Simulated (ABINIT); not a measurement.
**Excitons of CuI (Marshite) on ever denser meshes**

Aim: the absorption spectrum of CuI (Marshite) with electron-hole interaction, and what each part of the kernel does.

Calculated with ABINIT 10.8.3; PBE and many-body steps on it, plane waves.

The database entry behind the starting cell differs from later determinations by our own check (about 0.15 % long (mineral sample)), so it need not match the best structure at ambient conditions.

In doubt: a PseudoDojo file used here is known to give poor structures and forces, which bears on pressures, cells, forces and phonons.

## 1. Set-up

Symmetry: F-43m, No. 216, cubic system. The conventional cell has a = 6.063 Å, b = 6.063 Å, c = 6.063 Å, α = 90.00°, β = 90.00°, γ = 90.00°. Nearest to Cu lie 4 I at 2.63 Å. I has 4 Cu at 2.63 Å nearest. Farther neighbours and most contacts between anions are not listed.

The cell and positions come from the Crystallography Open Database and are kept as given unless a step says otherwise. Spin-orbit coupling is left out unless a step names it.

## 2. Empty states on the mesh, 4×4×4 mesh, 147 bands

This step: ABINIT 10.8.3; DFT, PBE, plane waves, norm-conserving pseudopotentials.

The sums over transitions need many empty states on a uniform mesh; this step solves for them.

Contents of run.abi:

```
acell 3*1.0 Angstrom
rprim 
  0.000000000000 3.031500000000 3.031500000000
  3.031500000000 -0.000000000000 3.031500000000
  3.031500000000 3.031500000000 0.000000000000
ntypat 2
znucl 29 53
natom 2
typat 1 2
xred 
  0.250000000000 0.250000000000 0.250000000000
  0.000000000000 0.000000000000 0.000000000000
pp_dirpath "pseudos"
pseudos "Cu.upf, I.upf"
ecut 42
ngkpt 4 4 4
nshiftk 1
shiftk 0 0 0
kptopt 1
chksymbreak 0
irdden 1
istwfk *1
nband 147
prtvol 0
optdriver 6
gwr_task "HDIAGO"
paral_kgb 0
occopt 1
indata_prefix "in"
outdata_prefix "out"
tmpdata_prefix "tmp"
```

Launch:

```console
OMP_NUM_THREADS=1 mpirun -n 8 abinit run.abi > log
```

Numbers of over 12 decimals in the logs are rounded to 6 here.

The program printed:

```text
.Version 10.8.3 of ABINIT. v10.8.2 released Aug 2026.

 Symmetries : space group F-4 3 m (#216); Bravais cF (face-center cubic)
[... echo of the input left out ...]
== DATASET  1 ==================================================================
-   mpi_nproc: 8, omp_nthreads: 1 (-1 if OMP is not activated)

--- !DatasetInfo
iteration_state: {dtset: 1, }
dimensions: {natom: 2, nkpt: 8, mband: 147, nsppol: 1, nspinor: 1, nspden: 1, mpw: 4916, }
cutoff_energies: {ecut:  42.0, pawecutdg:  -1.0, }
[...]
Direct band gap semiconductor
 Fundamental gap:     1.093 (eV)
   VBM:     3.896 (eV) at k: [ 0.0000E+00,  0.0000E+00,  0.0000E+00]
   CBM:     4.989 (eV) at k: [ 0.0000E+00,  0.0000E+00,  0.0000E+00]
 Direct gap:         1.093 (eV) at k: [ 0.0000E+00,  0.0000E+00,  0.0000E+00]

== END DATASET(S) ==============================================================
================================================================================

 -outvars: echo values of variables after computation  --------
           etotal      0.0000000000E+00
            nband         147
             nkpt           8
          spgroup         216
 [... the other variables as echoed above ...]

 Calculation completed.
```

Wall time 76 s (8 MPI ranks of Arm Neoverse V2, shared host); peak memory 11 GiB.

This step gave:

| Quantity | Value |
| --- | --- |
| gap | 1.093 eV |
| k of the valence top | 0, 0, 0 |
| k of the conduction bottom | 0, 0, 0 |
| least direct gap | 1.093 eV |
| k points computed | 8 |
| lowest point of the top converged band, above the valence top | 91.1625 eV |

On this mesh the gap is 1.093 eV.

The density comes from a self-consistent run that is not shown.

## 3. Screening, 4×4×4 mesh, 139 bands, screening to 163.3 eV

The RPA dielectric matrix is built and inverted for each q.

This step: RPA screening on PBE, plane waves, norm-conserving pseudopotentials.

run.abi, as its differences from that of step 2:

```diff
@@ -20,10 +20,11 @@
 chksymbreak 0
-irdden 1
 istwfk *1
-nband 147
-prtvol 0
-optdriver 6
-gwr_task "HDIAGO"
-paral_kgb 0
 occopt 1
+irdwfk 1
+optdriver 3
+nband 139
+ecuteps 6
+inclvkb 2
+awtr 1
+symchi 1
 indata_prefix "in"
```

The program printed:

```text
.Version 10.8.3 of ABINIT. v10.8.2 released Aug 2026.

 Symmetries : space group F-4 3 m (#216); Bravais cF (face-center cubic)
[... echo of the input left out ...]
== DATASET  1 ==================================================================
-   mpi_nproc: 8, omp_nthreads: 1 (-1 if OMP is not activated)

--- !DatasetInfo
iteration_state: {dtset: 1, }
dimensions: {natom: 2, nkpt: 8, mband: 139, nsppol: 1, nspinor: 1, nspden: 1, mpw: 4916, }
cutoff_energies: {ecut:  42.0, pawecutdg:  -1.0, }
[...]
--------------------------------------------------------------------------------
[... chi0 elements left out ...]
 For q-point:  0.000010 0.000020 0.000030
  dielectric constant =  10.2258
  dielectric constant without local fields =  10.8961

  Average fulfillment of the sum rule on Im[epsilon] for q-point    1 :     55.88  [%]
[... wings left out ...]
  q-point number  2        q = ( 0.250000, 0.000000, 0.000000) [r.l.u.]
--------------------------------------------------------------------------------
[... chi0 elements left out ...]
  Average fulfillment of the sum rule on Im[epsilon] for q-point    2 :     64.20  [%]

 [... 6 further q-points ...]
```

It took 21 s on 8 MPI ranks; peak memory 1.8 GiB.

Numbers from this step:

```yaml
eps_infinity_with_local_fields_on_this_mesh_along_the_program_s_q_direction: 10.23
the_same_without_local_fields: 10.90
plasma_frequency: 25.37 eV
plane_waves_in_the_screening_matrix: 259
```

Local fields lower ε∞ by 6 %.

## 4. Self-energy, 4×4×4 mesh, 139 bands, screening to 163.3 eV

The self-energy is evaluated for the states that the input lists, and the levels follow from it, in one-shot runs by the linearised quasiparticle equation.

This step: G0W0 on PBE, plane waves, norm-conserving pseudopotentials.

run.abi, as its differences from that of step 3:

```diff
@@ -23,8 +23,15 @@
 irdwfk 1
-optdriver 3
+optdriver 4
 nband 139
+gwcalctyp 0
+ecutsigx 42
+symsigma 1
+nkptgw 1
+kptgw 
+  0.0000000000 0.0000000000 0.0000000000
+bdgw 
+  11 17
 ecuteps 6
-inclvkb 2
-awtr 1
-symchi 1
+irdscr 1
+ppmodel 1
 indata_prefix "in"
```

The program printed:

```text
.Version 10.8.3 of ABINIT. v10.8.2 released Aug 2026.

 Symmetries : space group F-4 3 m (#216); Bravais cF (face-center cubic)
[... echo of the input left out ...]
== DATASET  1 ==================================================================
-   mpi_nproc: 8, omp_nthreads: 1 (-1 if OMP is not activated)

--- !DatasetInfo
iteration_state: {dtset: 1, }
dimensions: {natom: 2, nkpt: 8, mband: 139, nsppol: 1, nspinor: 1, nspden: 1, mpw: 4916, }
cutoff_energies: {ecut:  42.0, pawecutdg:  -1.0, }
[...]
15   8.755  -9.970  -5.573  -4.134   0.808  -0.238  -9.758   0.211   8.967
       16   8.755  -9.970  -5.573  -4.134   0.808  -0.238  -9.758   0.211   8.967
       17   8.755  -9.970  -5.573  -4.134   0.808  -0.238  -9.758   0.211   8.967

== END DATASET(S) ==============================================================
================================================================================

 -outvars: echo values of variables after computation  --------
           etotal      0.0000000000E+00
            nband         139
             nkpt           8
          spgroup         216
 [... the other variables as echoed above ...]

 Calculation completed.
```

It took 5.4 s on 8 MPI ranks; peak memory 1.3 GiB.

This step gave:

* G0W0 gap on the points computed: 1.598 eV
* starting gap on the mesh: 1.093 eV
* k of the valence top: 0, 0, 0
* k of the conduction bottom: 0, 0, 0
* least direct G0W0 gap on the computed points: 1.598 eV

The gap on the mesh goes from 1.09 eV to 1.60 eV, a correction of +0.51 eV.

The gap opens by 0.505 eV; the next steps shift the empty bands rigidly by 0.505 eV.

## 5. Dielectric constant by perturbation theory

ε∞ sets how strongly the crystal screens. Perturbation theory gives it with local fields and without a sum over empty bands.

This step: DFT, PBE, linear response to an electric field, plane waves, norm-conserving pseudopotentials.

Contents of run.abi:

```
acell 3*1.0 Angstrom
rprim 
  0.000000000000 3.031500000000 3.031500000000
  3.031500000000 -0.000000000000 3.031500000000
  3.031500000000 3.031500000000 0.000000000000
ntypat 2
znucl 29 53
natom 2
typat 1 2
xred 
  0.250000000000 0.250000000000 0.250000000000
  0.000000000000 0.000000000000 0.000000000000
pp_dirpath "pseudos"
pseudos "Cu.upf, I.upf"
ecut 42
ngkpt 6 6 6
nshiftk 1
shiftk 0.5 0.5 0.5
chksymbreak 0
ndtset 3
nband 13
occopt 1
istwfk *1
nstep 60
tolwfr1 1e-18
iscf2 -3
rfelfd2 2
kptopt2 2
getwfk2 1
tolwfr2 1e-18
rfelfd3 3
kptopt3 2
getwfk3 1
getddk3 2
tolvrs3 1e-08
rfdir 1 1 1
nqpt2 1
nqpt3 1
qpt 0 0 0
prtwf3 0
prtden 0
optforces1 0
optstress1 0
kptopt1 1
indata_prefix "in"
outdata_prefix "out"
tmpdata_prefix "tmp"
```

The program printed:

```text
.Version 10.8.3 of ABINIT. v10.8.2 released Aug 2026.

 DATASET    1 : space group F-4 3 m (#216); Bravais cF (face-center cubic)
[... echo of the input left out ...]
== DATASET  1 ==================================================================
-   mpi_nproc: 8, omp_nthreads: 1 (-1 if OMP is not activated)

--- !DatasetInfo
iteration_state: {dtset: 1, }
dimensions: {natom: 2, nkpt: 28, mband: 13, nsppol: 1, nspinor: 1, nspden: 1, mpw: 4918, }
cutoff_energies: {ecut:  42.0, pawecutdg:  -1.0, }
[...]
(from electric field response)
   if specified in the inputs, charge neutrality has been imposed
     j1       j2             matrix element
  dir pert dir pert     real part    imaginary part

[...]
2    2   3    4         0.0000000000         0.0000000000
   3    2   3    4        -1.1385154850         0.0000000000

== END DATASET(S) ==============================================================
================================================================================

 -outvars: echo values of variables after computation  --------
          spgroup         216
 [... the other variables as echoed above ...]

 Calculation completed.
```

Elapsed: 5.4 min, on 8 MPI ranks; peak memory 1.1 GiB.

The field response gives a mean ε∞ of 6.60, which the model screening below takes as its input.

## 6. Excitons

Optical absorption needs the electron-hole interaction, solved here in a basis of vertical transitions on the mesh.

This step: Bethe-Salpeter equation on PBE with a scissors shift, plane waves, norm-conserving pseudopotentials.

Contents of run.abi:

```
acell 3*1.0 Angstrom
rprim 
  0.000000000000 3.031500000000 3.031500000000
  3.031500000000 -0.000000000000 3.031500000000
  3.031500000000 3.031500000000 0.000000000000
ntypat 2
znucl 29 53
natom 2
typat 1 2
xred 
  0.250000000000 0.250000000000 0.250000000000
  0.000000000000 0.000000000000 0.000000000000
pp_dirpath "pseudos"
pseudos "Cu.upf, I.upf"
ecut 42
ngkpt 4 4 4
nshiftk 1
shiftk 0 0 0
kptopt 1
chksymbreak 0
istwfk *1
occopt 1
irdwfk 1
optdriver 99
bs_calctype 1
mbpt_sciss 0.505 eV
bs_loband 9
nband 15
bs_exchange_term 1
bs_coulomb_term 11
bs_coupling 0
bs_algorithm 1
bs_freq_mesh 0 5 0.05 eV
zcut 0.1 eV
ecuteps 3
ecutwfn 21
inclvkb 2
irdscr 1
indata_prefix "in"
outdata_prefix "out"
tmpdata_prefix "tmp"
```

The program printed:

```text
.Version 10.8.3 of ABINIT. v10.8.2 released Aug 2026.

 Symmetries : space group F-4 3 m (#216); Bravais cF (face-center cubic)
[... echo of the input left out ...]
== DATASET  1 ==================================================================
-   mpi_nproc: 8, omp_nthreads: 1 (-1 if OMP is not activated)

--- !DatasetInfo
iteration_state: {dtset: 1, }
dimensions: {natom: 2, nkpt: 8, mband: 15, nsppol: 1, nspinor: 1, nspden: 1, mpw: 1759, }
cutoff_energies: {ecut:  21.0, pawecutdg:  -1.0, }
electrons: {nelect:   2.60000000E+01, charge:   0.00000000E+00, occopt:   1.00000000E+00, tsmear:   1.00000000E-02, }

 Exciton: Calculation of dielectric properties by solving the Bethe-Salpeter equation
 in frequency domain and reciprocal space on a transitions basis set.
 Based on a program developed by L. Reining, V. Olevano, F. Sottile,
 S. Albrecht, and G. Onida. Incorporated in ABINIT by M. Giantomassi.

.Using double precision arithmetic ; gwpc =  8

[... cell and pseudopotentials left out ...]
--------------------------------------------------------------------------------

 ==== K-mesh for the wavefunctions ====
 Number of points in the irreducible wedge :     8
[... list of points left out ...]
 Together with 24 symmetry operations and time-reversal symmetry
 yields    64 points in the full Brillouin Zone.

 ==== Q-mesh for the screening function ====
 Number of points in the irreducible wedge :     8
[... list of points left out ...]
 Together with 24 symmetry operations and time-reversal symmetry
 yields    64 points in the full Brillouin Zone.

 vcoul_init : cutoff-mode = AUXILIARY_FUNCTION
 q-points for optical limit:   1
     1)      0.000010    0.000020    0.000030
 setmesh: FFT mesh size selected  =    24x   24x   24
          total number of points  =        13824

 ==== Fundamental parameters for the solution of the Bethe-Salpeter equation: ====
 Algorithm: Direct diagonalization.
 Dimension of the v, W matrices,  npweps  = 89
 Cutoff for the wavefunctions,    npwwfn  = 1759
 Number of k-points in the IBZ,   nkibz   = 8
 Highest empty band included,     nband   = 15
 === Spin UP ===
 Number of resonant transitions          640
 Lowest occupied state                   9
 Highest occupied state                  13
 Lowest unoccupied state                 14
 Highest unoccupied state                15
 Minimum frequency [eV]           Emin    =   0.00
 Maximum frequency [eV]           Emax    =   5.00
 Frequency step [eV]              dE      =   0.05
 Lorentzian broadening [eV]       eta     =   0.10
 RPA L0 with KS energies and KS wavefunctions
 Scissors operator energy [eV] =          0.51
 Local fields effects (v term) included
 Excitonic effects (W term) included
 Full W_GG' included
 W is read from an external SCR file
 Resonant-only calculation (Hermitian case)

 Calculating epsilon_Macro(q-->0,w), along the following directions:
 q = (  1.052800  0.000000  0.000000) [r.l.u.]
 q = (  0.000000  1.052800  0.000000) [r.l.u.]
 q = (  0.000000  0.000000  1.052800) [r.l.u.]
 q = (  0.000000  0.911752  0.911752) [r.l.u.]
 q = (  0.911752  0.000000  0.911752) [r.l.u.]
 q = (  0.911752  0.911752  0.000000) [r.l.u.]
 Number of electrons calculated from density =   25.9001; Expected =   26.0000
 average of density, n =  0.068881
 r_s =    1.5133
 omega_plasma =   25.3167 [eV]

. Writing resonant excitonic Hamiltonian on file out_BSR; file size=   0.00 [Gb].
 Direct diagonalization of the resonant excitonic Hamiltonian, Matrix size= 640
. Using LAPACK sequential version.
 Excitonic eigenvalues in eV up to n=   32
   1.32929   1.33002   1.33032   2.68964   2.70373   2.70414   2.83388   2.83406
   2.83605   2.84545   2.84595   2.85970   2.85981   2.86423   2.86454   2.86479
   2.87573   2.87585   2.87598   3.07182   3.07195   3.08182   3.08200   3.08235
   3.08671   3.08692   3.08935   3.15437   3.15448   3.64509   3.64693   3.66351

 First excitonic eigenvalue=    1.33 [eV]
 Last  excitonic eigenvalue=    7.75 [eV]

 GW  direct gap       1.60  0.00 [eV]
 EXC direct gap       1.33  0.00 [eV]
 EXC binding energy   0.27  0.00 [eV]

 Excitonic eigenvalues up to the GW energy gap [eV]
  1 (  1.33  0.00)
  2 (  1.33  0.00)
  3 (  1.33  0.00)

 Macroscopic dielectric function:
 omega [eV] <KS_RPA_nlf>  <GW_RPA_nlf>  <BSE>
   0.0000   8.1242   0.0000   6.6138   0.0000   7.9329   0.0000
   0.0500   8.1316   0.0308   6.6165   0.0110   7.9382   0.0220
   0.1000   8.1542   0.0623   6.6247   0.0221   7.9544   0.0442
   0.1500   8.1922   0.0952   6.6384   0.0334   7.9817   0.0672
   0.2000   8.2467   0.1304   6.6577   0.0451   8.0204   0.0912
   0.2500   8.3187   0.1687   6.6829   0.0572   8.0711   0.1166
   0.3000   8.4101   0.2115   6.7142   0.0699   8.1347   0.1439
   0.3500   8.5231   0.2602   6.7519   0.0834   8.2121   0.1738
   0.4000   8.6607   0.3168   6.7965   0.0979   8.3047   0.2068
   0.4500   8.8269   0.3840   6.8484   0.1135   8.4141   0.2438

 Writing KS-RPA macroscopic dielectric function without local fields to file: out_RPA_NLF_MDF
 Writing GW-RPA macroscopic dielectric function without local fields to file: out_GW_NLF_MDF
 Writing EXC Macroscopic dielectric function to file: out_EXC_MDF

== END DATASET(S) ==============================================================
================================================================================

 -outvars: echo values of variables after computation  --------
           etotal      0.0000000000E+00
            nband          15
             nkpt           8
          spgroup         216
 [... the other variables as echoed above ...]

 Calculation completed.
```

Wall time 8 s (8 MPI ranks); peak memory 0.64 GiB; 62 s of CPU time.

This step gave:

| Item | Value |
| --- | --- |
| direct gap of the transition levels | 1.598 eV |
| transitions in the window | 640 |
| first strong exciton (over a fiftieth of the strongest listed) | 1.329 eV |
| lowest state | 1.329 eV |
| binding of the lowest state below the direct gap | 0.2687 eV |
| Coulomb term of one mesh cell | 0.2618 eV |

The binding is 1.0 times the screened Coulomb term of one mesh cell (0.26 eV), so it is not shown settled.

The lowest state lies at 1.329 eV, 0.269 eV under the direct gap.

Lines within 3 meV are set at the lowest of them, and the highest group, which the list may cut short, is left out. Exciton lines, with heights relative to the strongest:

```
position (eV)  lines merged  oscillator strength, relative
        1.329             3                            100
        2.690             1                             33
        2.704             2                             61
        2.834             3                            0.0
        2.845             2                            0.2
        2.860             2                            0.0
```

The ε₂ has structure finer than the step of the table below, so its rows give means over 0.2 eV, whole bins alone (the curve runs from 0 to 5 eV). Peaks (eV: height): BSE 1.35: 21.5, 2.70: 21.3, 4.30: 11.6; no electron-hole interaction 1.60: 18.2, 3.10: 17.1, 4.75: 20.2; Kohn-Sham, no shift 1.10: 18.1, 2.60: 17.1, 4.25: 20.3.

Mean over the three Cartesian directions of q; broadening 0.1 eV; transition window only. Limits: finite bands, cutoff and mesh; d shell near the gap, gap tends to lie low; no spin-orbit coupling; exciton not shown settled in the k mesh. Table of ε₂ by photon energy; means over each step:

```
photon energy (eV)     BSE  no electron-hole interaction  Kohn-Sham, no shift
               0.2  0.0924                        0.0454                0.133
               0.4   0.210                        0.0987                0.325
               0.6   0.401                         0.172                0.728
               0.8   0.807                         0.292                 2.11
               1.0    2.09                         0.532                 10.5
               1.2    9.87                          1.19                 9.59
               1.4    14.8                          4.42                 2.05
               1.6    3.21                          14.1                0.916
               1.8    1.30                          4.34                0.696
               2.0   0.977                          1.31                0.799
               2.2    1.22                         0.779                 1.37
               2.4    2.66                         0.724                 4.35
               2.6    12.0                         0.991                 13.7
               2.8    12.1                          2.15                 8.66
               3.0    4.08                          9.35                 3.06
               3.2    2.25                          12.0                 1.34
               3.4    1.24                          6.07                 1.46
               3.6    1.82                          1.84                 1.65
               3.8    2.59                          1.25                 2.72
               4.0    6.33                          1.66                 10.0
               4.2    11.1                          1.84                 18.0
               4.4    10.2                          4.85                 11.4
               4.6    7.47                          14.8                 3.47
               4.8    3.56                          17.2                 2.64
```

[end of part 1 of 4]

[Paths, hosts, dates, memory and timing lines, banners, echoed tables and standing remarks are left out of the program output.]

[Logs are printed without paths, hosts, clocks, repeated set-up lines and the standing remarks that a program may print on its own settings, such as how far it seeks lower states.]

[Runs of the session that timed out or met a known fault of the program may be left out.]

[Hosts, paths, dates, database ids (printed as entryN), source tags and the programs' standing remarks are cut or masked in the printed files.]

[G0W0 gaps are taken among the corrected bands and points alone; a level outside them can change the order at an edge.]

[Where the unnamed code stands beside ABINIT at settings called matched, ABINIT's density can come from a denser mesh and the files from another edition; pairs whose starting gaps differed by over 0.03 eV were left out, so agreement reads better than it is.]
